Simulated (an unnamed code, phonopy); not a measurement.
# Quasi-harmonic thermodynamics of AgI (F-43m)

Wanted: α(T), C_P(T) and B(T) of AgI in the quasi-harmonic approximation.

Calculated with the unnamed code; DFT RPBE, scalar-relativistic, plane waves, PAW.

Most raw output is cut from this account.

The database entry behind the starting cell differs from later determinations by our own check (about 0.3 % short), so it need not match the best structure at ambient conditions.

## 1. Set-up

Symmetry: F-43m, No. 216, cubic system. Conventional cell: a = 6.473 Å, b = 6.473 Å, c = 6.473 Å, α = 90.00°, β = 90.00°, γ = 90.00°. Nearest to Ag lie 4 I at 2.80 Å. I has 4 Ag at 2.80 Å nearest. Farther neighbours and most contacts between anions are not listed.

## 2. A first coarse run

Before spending time, one coarse run tells the gap and the pressure of the starting cell.

The input, input.yaml:

```yaml
crystal:
  lattice:
    - [0.0, 3.2365, 3.2365]
    - [3.2365, 0.0, 3.2365]
    - [3.2365, 3.2365, 0.0]
  atoms:
    - { symbol: Ag, position: [0.0, 0.0, 0.0] }
    - { symbol: I, position: [0.25, 0.25, 0.25] }
kpoints:
  mp_grid: { grid: [6, 6, 6] }
hamiltonian:
  xc: rpbe
scf:
  occupations: { method: gaussian, width: 0.1 }
output:
  forces: true
  stress: true
  eigenvalues: true
```

On the command line:

```
$ dft run input.yaml --threads 4 --pin off --max-ram 8192MiB --backend cpu --events-out ev --progress --plain --runs-dir out
```

Wall time 1.2 s (4 threads of Arm Neoverse V1, shared host); peak memory 0.34 GiB.

This step gave:

* pressure: 4.133 GPa
* gap on the k-mesh: 1.535 eV
* volume per atom: 33.90 Å³

The start is under 4.1 GPa at this level and looks like an insulator or semiconductor on this mesh.

## 3. Finding the static equilibrium

Phonons are second derivatives about a minimum, so cell and atoms are relaxed first, inside the symmetry of the start.

input.yaml, the sections that differ from step 2:

```yaml
kpoints:
  mp_grid: { grid: [8, 8, 8] }
scf:
  occupations: { method: gaussian, width: 0.02 }
relax:
  adjacent_minimum: "off"
  f_tol: 0.005
  max_steps: 80
  cell: { stress_tol: 0.05 }
# crystal, hamiltonian, output: as in step 2
```

Wall time 7 s (4 threads); peak memory 0.44 GiB.

Relaxation path:

```tsv
step	energy less that of the first step (eV)	largest force component (eV/Å)	pressure (GPa)	volume (Å³)
1	0.0000	0.0000	4.12	67.80
2	-0.1151	0.0000	0.04	78.21
3*	-0.1164	0.0000	0.03	78.21
```

Relaxation steps marked * repeat the geometry before them on a plane-wave basis chosen anew for their cell, so energy and pressure can jump there.

The run keeps the 24 symmetry operations that it works with, so distortions that break them were not tested.

```tsv
conventional cell, symmetrised	before	after	change
a (Å)	6.473	6.789	+4.9 %
b (Å)	6.473	6.789	+4.9 %
c (Å)	6.473	6.789	+4.9 %
volume (Å³/atom)	33.90	39.11	+15.3 %
```

Final coordinates:

```
Ag I
1.0
     0.00000    3.39427    3.39427
     3.39427    0.00000    3.39427
     3.39427    3.39427    0.00000
Ag I
1 1
Direct
  0.00000 0.00000 0.00000
  0.25000 0.25000 0.25000
```

This step gave:

| Quantity | Value |
| --- | --- |
| pressure | 0.03217 GPa |
| gap on the k-mesh | 1.547 eV |
| volume per atom | 39.11 Å³ |

The relaxation ends with a pressure of 0.03 GPa.

## 4. A second relaxation

The relaxation is run once more from where the first one ended, as the script does after a large change of volume or of the gap, with mesh and occupations reviewed.

input.yaml, the sections that differ from step 3:

```yaml
crystal:
  lattice:
    - [0.0, 3.3942678918, 3.3942678918]
    - [3.3942678918, 0.0, 3.3942678918]
    - [3.3942678918, 3.3942678918, 0.0]
  atoms:
    - { symbol: Ag, position: [0.0, 0.0, 0.0] }
    - { symbol: I, position: [0.25, 0.25, 0.25] }
output:
  forces: true
  stress: true
  eigenvalues: true
  write_density: true
  write_potential: true
  elf: true
  volumetric_format: npy
# kpoints, hamiltonian, scf, relax: as in step 3
```

Run time: 5.1 s. Hardware: 4 threads; peak memory 0.43 GiB.

Little changed from the start: no atom moved by 0.005 Å and no cell edge by 0.1 %.

Valence density in the ac plane of a cell with a along [110], b along [-110] and c along [001] of the cube at fractional y = 0.000, with atoms of Ag and I within 0.2 Å of it. It is the smooth field of the valence electrons, not physical close to the nuclei.

Values in e/Å³, 10 rows by 16 columns, each cell a mean:
```
 9  2  0  0  0  0  1  7  9  2  0  0  0  0  1  7
 0  0  1  3  4  1  0  0  0  0  1  3  4  1  0  0
 0  0  1  9 13  2  0  0  0  0  1  9 13  2  0  0
 0  0  0  1  2  1  0  0  0  0  0  1  2  1  0  0
 0  0  0  0  0  0  0  0  0  0  0  0  0  0  0  0
 0  0  0  0  0  0  0  0  0  0  0  0  0  0  0  0
 0  0  0  0  0  0  0  0  0  0  0  0  0  0  0  0
 0  0  0  0  0  0  0  0  0  0  0  0  0  0  0  0
 1  0  0  0  0  0  0  1  1  0  0  0  0  0  0  1
12  2  0  0  0  0  1  9 12  2  0  0  0  0  1  9
```
Columns run along a (9.6 Å), rows up along c (6.8 Å), edges of the conventional cell, whose origin can differ from the input's. Atoms in or near the plane, at fractional coordinates: Ag at (0.50, 0.00), Ag at (0.00, 0.00), I at (0.75, 0.75), I at (0.25, 0.75).

ELF in the ac plane of a cell with a along [110], b along [-110] and c along [001] of the cube at fractional y = 0.000, with atoms of Ag and I within 0.2 Å of it. It is the smooth field of the valence electrons, not physical close to the nuclei.

Ten even steps from '_' (0.00) to '@' (0.80), each cell a mean:
```
@@##==::--**%%%%**--::==##@@%%**::::==##%%##==::--**%%
**++::::**%%%%%%%%**::::++****==::==%%%%%%%%##==::==**
--::::++%%##****##%%++::::----::--##%%##**##%%##--::--
....--##%%**----**%%##--......::++%%##==--==##%%++::..
__..++%%##==----++##%%++..__..--##%%**--==--**%%##--..
__..**%%%%**----**%%%%**..____--%%%%##==--==##%%##--__
__..++%%%%##****##%%%%++..____--##%%%%##**##%%%%##--__
____--**%%%%%%%%%%%%**--______..++##%%%%%%%%%%##++..__
____..--**##%%%%##**--..________::++##%%%%%%##==::____
________::--====--::______________..--======--..______
____________....______________________......__________
______________________________________________________
______________________________________________________
______________________________________________________
....____________________........__________________....
::::....____________....::::::....______________....::
++==::....________....::==++==--::..__________..::--==
##**==::..__....__..::==**####++--..............--++##
@@##++::..::====::..::++##@@@@**--....--==--....--**@@
```
Columns run along a (9.6 Å), rows up along c (6.8 Å), edges of the conventional cell, whose origin can differ from the input's. Atoms in or near the plane, at fractional coordinates: Ag at (0.50, 0.00), Ag at (0.00, 0.00), I at (0.75, 0.75), I at (0.25, 0.75).

Electrostatic potential energy in the ac plane of a cell with a along [110], b along [-110] and c along [001] of the cube at fractional y = 0.000, with atoms of Ag and I within 0.2 Å of it. With pseudopotentials it is smooth inside the atoms' cores, unlike the true potential.

Ten even steps from '_' (-28 eV) to '@' (10 eV), each cell a mean:
```
____==%%@@@@@@@@@@@@%%==______..**%%@@@@@@@@@@%%**..__
..--**%%%%##****##%%%%**--....==##%%%%******%%%%##==..
**##%%%%**========**%%%%##****%%%%##++======++%%%%%%**
@@@@@@%%==++%%%%++==%%@@@@@@@@@@%%**==##@@##==**%%@@@@
@@@@@@##==**@@@@**==##@@@@@@@@@@%%++==@@@@@@==**%%@@@@
@@@@@@%%==++%%%%++==%%@@@@@@@@@@@@**==##@@##==**@@@@@@
@@@@@@%%**========**%%@@@@@@@@@@@@%%++======++%%@@@@@@
@@@@@@@@%%##****##%%@@@@@@@@@@@@@@@@%%**++**%%@@@@@@@@
@@@@@@@@@@@@@@@@@@@@@@@@@@@@@@@@@@@@@@@@%%@@@@@@@@@@@@
@@@@@@@@@@@@@@@@@@@@@@@@@@@@@@@@@@@@@@@@@@@@@@@@@@@@@@
@@@@@@@@@@@@@@@@@@@@@@@@@@@@@@@@@@@@@@@@@@@@@@@@@@@@@@
@@@@@@@@@@@@@@@@@@@@@@@@@@@@@@@@@@@@@@@@@@@@@@@@@@@@@@
@@@@@@@@@@@@@@@@@@@@@@@@@@@@@@@@@@@@@@@@@@@@@@@@@@@@@@
@@@@@@@@@@@@@@@@@@@@@@@@@@@@@@@@@@@@@@@@@@@@@@@@@@@@@@
@@@@@@@@@@@@@@@@@@@@@@@@@@@@@@@@@@@@@@@@@@@@@@@@@@@@@@
%%%%@@@@@@@@@@@@@@@@@@@@%%%%%%%%@@@@@@@@@@@@@@@@@@%%%%
--++##@@@@@@@@@@@@@@@@##++--==**%%@@@@@@@@@@@@@@%%**==
__..++%%@@@@@@@@@@@@%%++..____--##@@@@@@@@@@@@@@##--__
____--%%@@@@@@@@@@@@##--______..**%%@@@@@@@@@@%%**..__
```
Columns run along a (9.6 Å; values clipped at the 3rd and 97th percentile), rows up along c (6.8 Å), edges of the conventional cell, whose origin can differ from the input's. Atoms in or near the plane, at fractional coordinates: Ag at (0.50, 0.00), Ag at (0.00, 0.00), I at (0.75, 0.75), I at (0.25, 0.75).

## 5. Tight relaxation

The thresholds are tightened for a last relaxation ahead of the phonons, and where mesh or smearing change with them the cell follows.

input.yaml, the sections that differ from step 4:

```yaml
scf:
  occupations: { method: fixed }
output:
  forces: true
  stress: true
  eigenvalues: true
relax:
  adjacent_minimum: "off"
  f_tol: 0.001
  max_steps: 60
  cell: { stress_tol: 0.01 }
# crystal, kpoints, hamiltonian: as in step 4
```

Wall time 6.4 s (4 threads); peak memory 0.43 GiB.

Little changed from the start: no atom moved by 0.005 Å and no cell edge by 0.1 %.

Numbers from this step:

```
pressure        : 0.008964 GPa
volume per atom : 39.15 Å³
```

The residual pressure is 0.0090 GPa, small enough for phonons.

## 6. A faulty attempt

This input was changed on purpose, to see how the program answers.

The input, input.yaml:

```yaml
crystal:
  lattice:
    - [0.0, 3.3956181181, 3.3956181181]
    - [3.3956181181, 0.0, 3.3956181181]
    - [3.3956181181, 3.3956181181, 0.0]
  atoms:
    - { symbol: Ag, position: [0.0, 0.0, 0.0] }
    - { symbol: I, position: [0.25, 0.25, 0.25] }
kpoints:
  mp_grid: { grid: [8, 8, 8] }
hamiltonian:
  xc: rpbe
scf:
  occupations: { method: fixed }
  max_iter: 80
output:
  eigenvalues: true
phonons:
  method: dfpt
  qmesh: [2, 2, 2]
  amplitude: 0.01
  thermal_expansion: {}
```

The job ended after 0.03 s (4 threads; peak memory 0.031 GiB).

The program refused the input before any cycle.

The program's message: “Error: invalid value for `phonons.amplitude`: set with method: dfpt — a finite-displacement knob (the displacement step); dfpt computes the analytic response in the run's own cell, with no displaced g …”

The fault put into the input: a displacement amplitude under linear response.

## 7. The quasi-harmonic study

Thermal expansion follows from how the free energy of the vibrations (and of the electrons in a metal) changes with strain, so the program makes strained cells, their phonons and a fit in one run.

Edit input.yaml of step 6 so:

```diff
@@ -14,3 +14,2 @@
   occupations: { method: fixed }
-  max_iter: 80
 output:
@@ -20,3 +19,3 @@
   qmesh: [2, 2, 2]
-  amplitude: 0.01
+  temperatures: { t_max: 500.0, t_step: 25 }
   thermal_expansion: {}
```

Wall time 7.7 min (4 threads); peak memory 1.1 GiB; 29 min of CPU time.

This step gave:

* pressure: 0.007643 GPa
* volume expansion coefficient at 298 K: 122.5 1e-6/K
* C_P at 298 K: 26.24 J/mol-atom/K
* entropy at 298 K: 59.54 J/mol-atom/K
* isothermal bulk modulus at 298 K: 13.66 GPa
* Grüneisen parameter at 298 K: 1.642
* volume at 298 K: 40.30 Å³/atom
* principal linear expansion coefficients at 298 K: 40.85, 40.85, 40.85 1e-6/K

Strained cells of the study; zero-point energy where phonons were solved; the pressures are stresses at a fixed cutoff and can carry an offset from the finite basis. Expansion cells, by row:

```tsv
cell	|a| (Å)	|b| (Å)	|c| (Å)	V (Å³/atom)	E - E_lowest (meV/atom)	pressure, compression positive (GPa)	gap (eV)	zero-point energy (meV/atom)
1	4.802	4.802	4.802	39.15	0	-0.006	1.547	-
2	4.841	4.841	4.841	40.1	1.276	-0.441	1.551	-
3	4.764	4.764	4.764	38.23	1.439	0.488	1.544	-
4	4.803	4.803	4.803	39.18	0.001	-0.02	1.547	11.46
5	4.827	4.827	4.827	39.77	0.541	-0.298	1.549	11.11
6	4.85	4.85	4.85	40.34	1.998	-0.542	1.551	10.76
7	4.874	4.874	4.874	40.93	4.391	-0.773	1.553	10.41
8	4.898	4.898	4.898	41.54	7.652	-0.986	1.555	10.05
9	4.756	4.756	4.756	38.03	2.145	0.607	1.544	-
10	4.779	4.779	4.779	38.6	0.516	0.281	1.546	-
11	4.937	4.937	4.937	42.54	14.77	-1.299	1.559	-
```

Quasi-harmonic; a, b, c are the run's own cell vectors. Expansion, by row:

```tsv
T (K)	a (Å)	b (Å)	c (Å)	alpha (deg)	beta (deg)	gamma (deg)	cell volume (Å³/cell)	alpha_a (1e-6/K)	alpha_b (1e-6/K)	alpha_c (1e-6/K)	alpha_V (1e-6/K)	C_P (J/mol-atom/K)	C_V (J/mol-atom/K)	S (J/mol-atom/K)	B_T (GPa)	B_S (GPa)	Grueneisen	extrapolation	fit error (1e-6/K)
0	4.811	4.811	4.811	60	60	60	78.74	0	0	0	0	0	0	0	18.92	18.92	-	0	0
25	4.811	4.811	4.811	60	60	60	78.73	2.43	2.43	2.43	7.3	10.86	10.85	6.91	18.82	18.82	0.3	0	0.04
50	4.812	4.812	4.812	60	60	60	78.79	15.8	15.8	15.8	47.41	19.05	19	17.4	18.48	18.53	1.094	0	0.03
75	4.814	4.814	4.814	60	60	60	78.9	21.86	21.86	21.86	65.59	22.1	21.96	25.79	18.07	18.18	1.282	0	0.05
100	4.817	4.817	4.817	60	60	60	79.04	25.09	25.09	25.09	75.28	23.43	23.2	32.35	17.63	17.81	1.362	0	0.08
125	4.82	4.82	4.82	60	60	60	79.2	27.32	27.32	27.32	81.97	24.15	23.81	37.66	17.18	17.43	1.411	0	0.1
150	4.824	4.824	4.824	60	60	60	79.37	29.18	29.18	29.18	87.55	24.61	24.15	42.11	16.72	17.04	1.448	0	0.1
175	4.827	4.827	4.827	60	60	60	79.54	30.92	30.92	30.92	92.77	24.95	24.36	45.93	16.24	16.63	1.481	0	0.09
200	4.831	4.831	4.831	60	60	60	79.73	32.67	32.67	32.67	98.01	25.23	24.5	49.28	15.75	16.22	1.513	0	0.07
225	4.835	4.835	4.835	60	60	60	79.94	34.5	34.5	34.5	103.5	25.48	24.6	52.27	15.24	15.79	1.544	0	0.06
250	4.84	4.84	4.84	60	60	60	80.15	36.47	36.47	36.47	109.4	25.73	24.66	54.97	14.72	15.36	1.576	0	0.11
275	4.844	4.844	4.844	60	60	60	80.37	38.63	38.63	38.63	115.9	25.98	24.72	57.43	14.18	14.91	1.609	0	0.18
298.1	4.849	4.849	4.849	60	60	60	80.6	40.85	40.85	40.85	122.5	26.24	24.75	59.54	13.66	14.48	1.642	0	0.25
300	4.849	4.849	4.849	60	60	60	80.61	41.04	41.04	41.04	123.1	26.26	24.75	59.7	13.62	14.45	1.644	0	0.26
325	4.854	4.854	4.854	60	60	60	80.87	43.76	43.76	43.76	131.3	26.56	24.78	61.82	13.04	13.98	1.682	0	0.34
350	4.86	4.86	4.86	60	60	60	81.15	46.88	46.88	46.88	140.6	26.91	24.81	63.8	12.44	13.49	1.723	0	0.39
375	4.865	4.865	4.865	60	60	60	81.44	50.5	50.5	50.5	151.5	27.32	24.83	65.67	11.81	12.99	1.767	0	0.35
400	4.872	4.872	4.872	60	60	60	81.76	54.78	54.78	54.78	164.3	27.81	24.84	67.45	11.14	12.47	1.815	0	0.15
425	4.879	4.879	4.879	60	60	60	82.12	59.94	59.94	59.94	179.8	28.41	24.86	69.15	10.45	11.94	1.869	0	0.6
450	4.887	4.887	4.887	60	60	60	82.51	66.29	66.29	66.29	198.9	29.16	24.87	70.79	9.71	11.38	1.928	0	2.01
475	4.895	4.895	4.895	60	60	60	82.94	74.37	74.37	74.37	223.1	30.14	24.88	72.39	8.91	10.8	1.997	0	5.21
500	4.905	4.905	4.905	60	60	60	83.44	85.04	85.04	85.04	255.1	31.47	24.88	73.97	8.06	10.19	2.076	0.07	12.33
```

Table of expansion coefficient by temperature; values in 1e-6/K:

```tsv
temperature (K)	volume	principal 1
0	0	0
25	7.3	2.43
50	47.4	15.8
75	65.6	21.9
100	75.3	25.1
125	82.0	27.3
150	87.5	29.2
175	92.8	30.9
200	98.0	32.7
225	103	34.5
250	109	36.5
275	116	38.6
298	123	40.9
300	123	41.0
325	131	43.8
350	141	46.9
375	152	50.5
400	164	54.8
425	180	59.9
450	199	66.3
475	223	74.4
500	255	85.0
```

At 298 K the volume expansion is 123 × 10⁻⁶/K and B_T is 13.7 GPa. The program raised the cutoff to 487.2 eV by itself: with no cutoff typed, the study takes about 1.16 times the default for its relaxations and scales it with the volume for the phonons.

## 8. Free-energy fit

This step: DFT RPBE, scalar-relativistic, plane waves, PAW (phonopy 4.10.0).

This step gave:

- volume expansion coefficient at 300 K: 123.3 1e-6/K
- isothermal bulk modulus at 300 K: 13.61 GPa
- C_P at 300 K: 26.29 J/mol-atom/K
- Grüneisen parameter at 300 K: 1.646

Table of energy (each curve on its own zero) by volume; values in meV/atom:

```tsv
volume (Å³/atom)	static	F at 0 K	F at 300 K	F at 500 K
39.180	0	0.71	3.64	6.02
39.771	0.54	0.89	2.5	3.79
40.341	2	2	2.19	2.32
40.934	4.39	4.04	2.59	1.41
41.536	7.65	6.94	3.65	1.03
```

Phonopy-qha, vinet fit of F(V) at each temperature. Qha vinet, by row:

```tsv
T (K)	fitted volume (Å³/atom)	alpha_V (1e-6/K)	B_T (GPa)	C_P (J/mol-atom/K)	Grueneisen
75	39.45	63.83	18.19	22.27	1.256
100	39.52	74.33	17.75	23.59	1.354
125	39.6	81.3	17.29	24.27	1.408
150	39.68	87	16.81	24.7	1.447
175	39.77	92.3	16.32	25.02	1.481
200	39.87	97.62	15.81	25.28	1.513
225	39.97	103.2	15.29	25.52	1.544
250	40.07	109.2	14.75	25.77	1.577
275	40.19	115.9	14.19	26.02	1.61
300	40.31	123.3	13.61	26.29	1.646
325	40.43	131.8	13.01	26.59	1.685
350	40.57	141.5	12.39	26.94	1.726
375	40.72	152.8	11.74	27.36	1.771
400	40.88	166.1	11.06	27.85	1.821
425	41.06	182.1	10.36	28.46	1.876
```

The volume expansion coefficient by temperature; values in 1e-6/K:

```tsv
temperature (K)	phonopy-qha, Vinet	unnamed code's own study
75	63.8	65.6
100	74.3	75.3
125	81.3	82.0
150	87	87.5
175	92.3	92.8
200	97.6	98.0
225	103	103
250	109	109
275	116	116
300	123	123
325	132	131
350	141	141
375	153	152
400	166	164
425	182	180
```

The fit gives a volume expansion of 123 × 10⁻⁶/K at 300 K, against 123 at 298 K from the study itself, whose static fit uses more cells.

## 9. Outcome

```json
{"settings of these figures": "RPBE, 487.2 eV, k 8×8×8, q 2×2×2", "volume expansion coefficient at 298 K": "122.5 1e-6/K", "C_P at 298 K": "26.24 J/mol-atom/K", "entropy at 298 K": "59.54 J/mol-atom/K", "isothermal bulk modulus at 298 K": "13.66 GPa", "Grüneisen parameter at 298 K": "1.642", "volume at 298 K": "40.30 Å³/atom", "principal linear expansion coefficients at 298 K": "40.85, 40.85, 40.85 1e-6/K"}
```

**Reading.** Near room temperature AgI expands by 123 × 10⁻⁶/K in volume by RPBE, with C_P = 26.2 J/(mol K) per mole of atoms and B_T = 13.7 GPa. At some temperatures (first at 500 K) the program's own estimate of the fit error is large against the linear coefficients, so those rows are unreliable. Between 298.15 and 500 K the bulk modulus falls by 41 % and the Grüneisen parameter grows; in this range the quasi-harmonic approximation, which lacks anharmonicity at fixed volume, tends to overshoot. C_P at room temperature is 105 % of the classical 3R an atom; C_V is 99 %, and the rest is expansion work. The interpolation has no quadrupole term, so branches near the zone centre are less sure, since this crystal has sites that are not centres of inversion. The PAW files were made for PBE and are used here under another functional, for which the program regenerates the frozen cores. The cell of these runs is 15 % larger in volume than the database cell; frequencies and all that rests on them shift with it.

[Logs are printed without paths, hosts, clocks, repeated set-up lines and the standing remarks that a program may print on its own settings, such as how far it seeks lower states.]

[Hosts, paths, dates, database ids (printed as entryN), source tags and the programs' standing remarks are cut or masked in the printed files.]

[A step with changed settings may run another functional than the one named; its input shows which.]

[Pressures of single members of a volume series are the stress at the run's cutoff; with an incomplete basis they can lie off −dE/dV of the same runs, and they are not shown converged.]
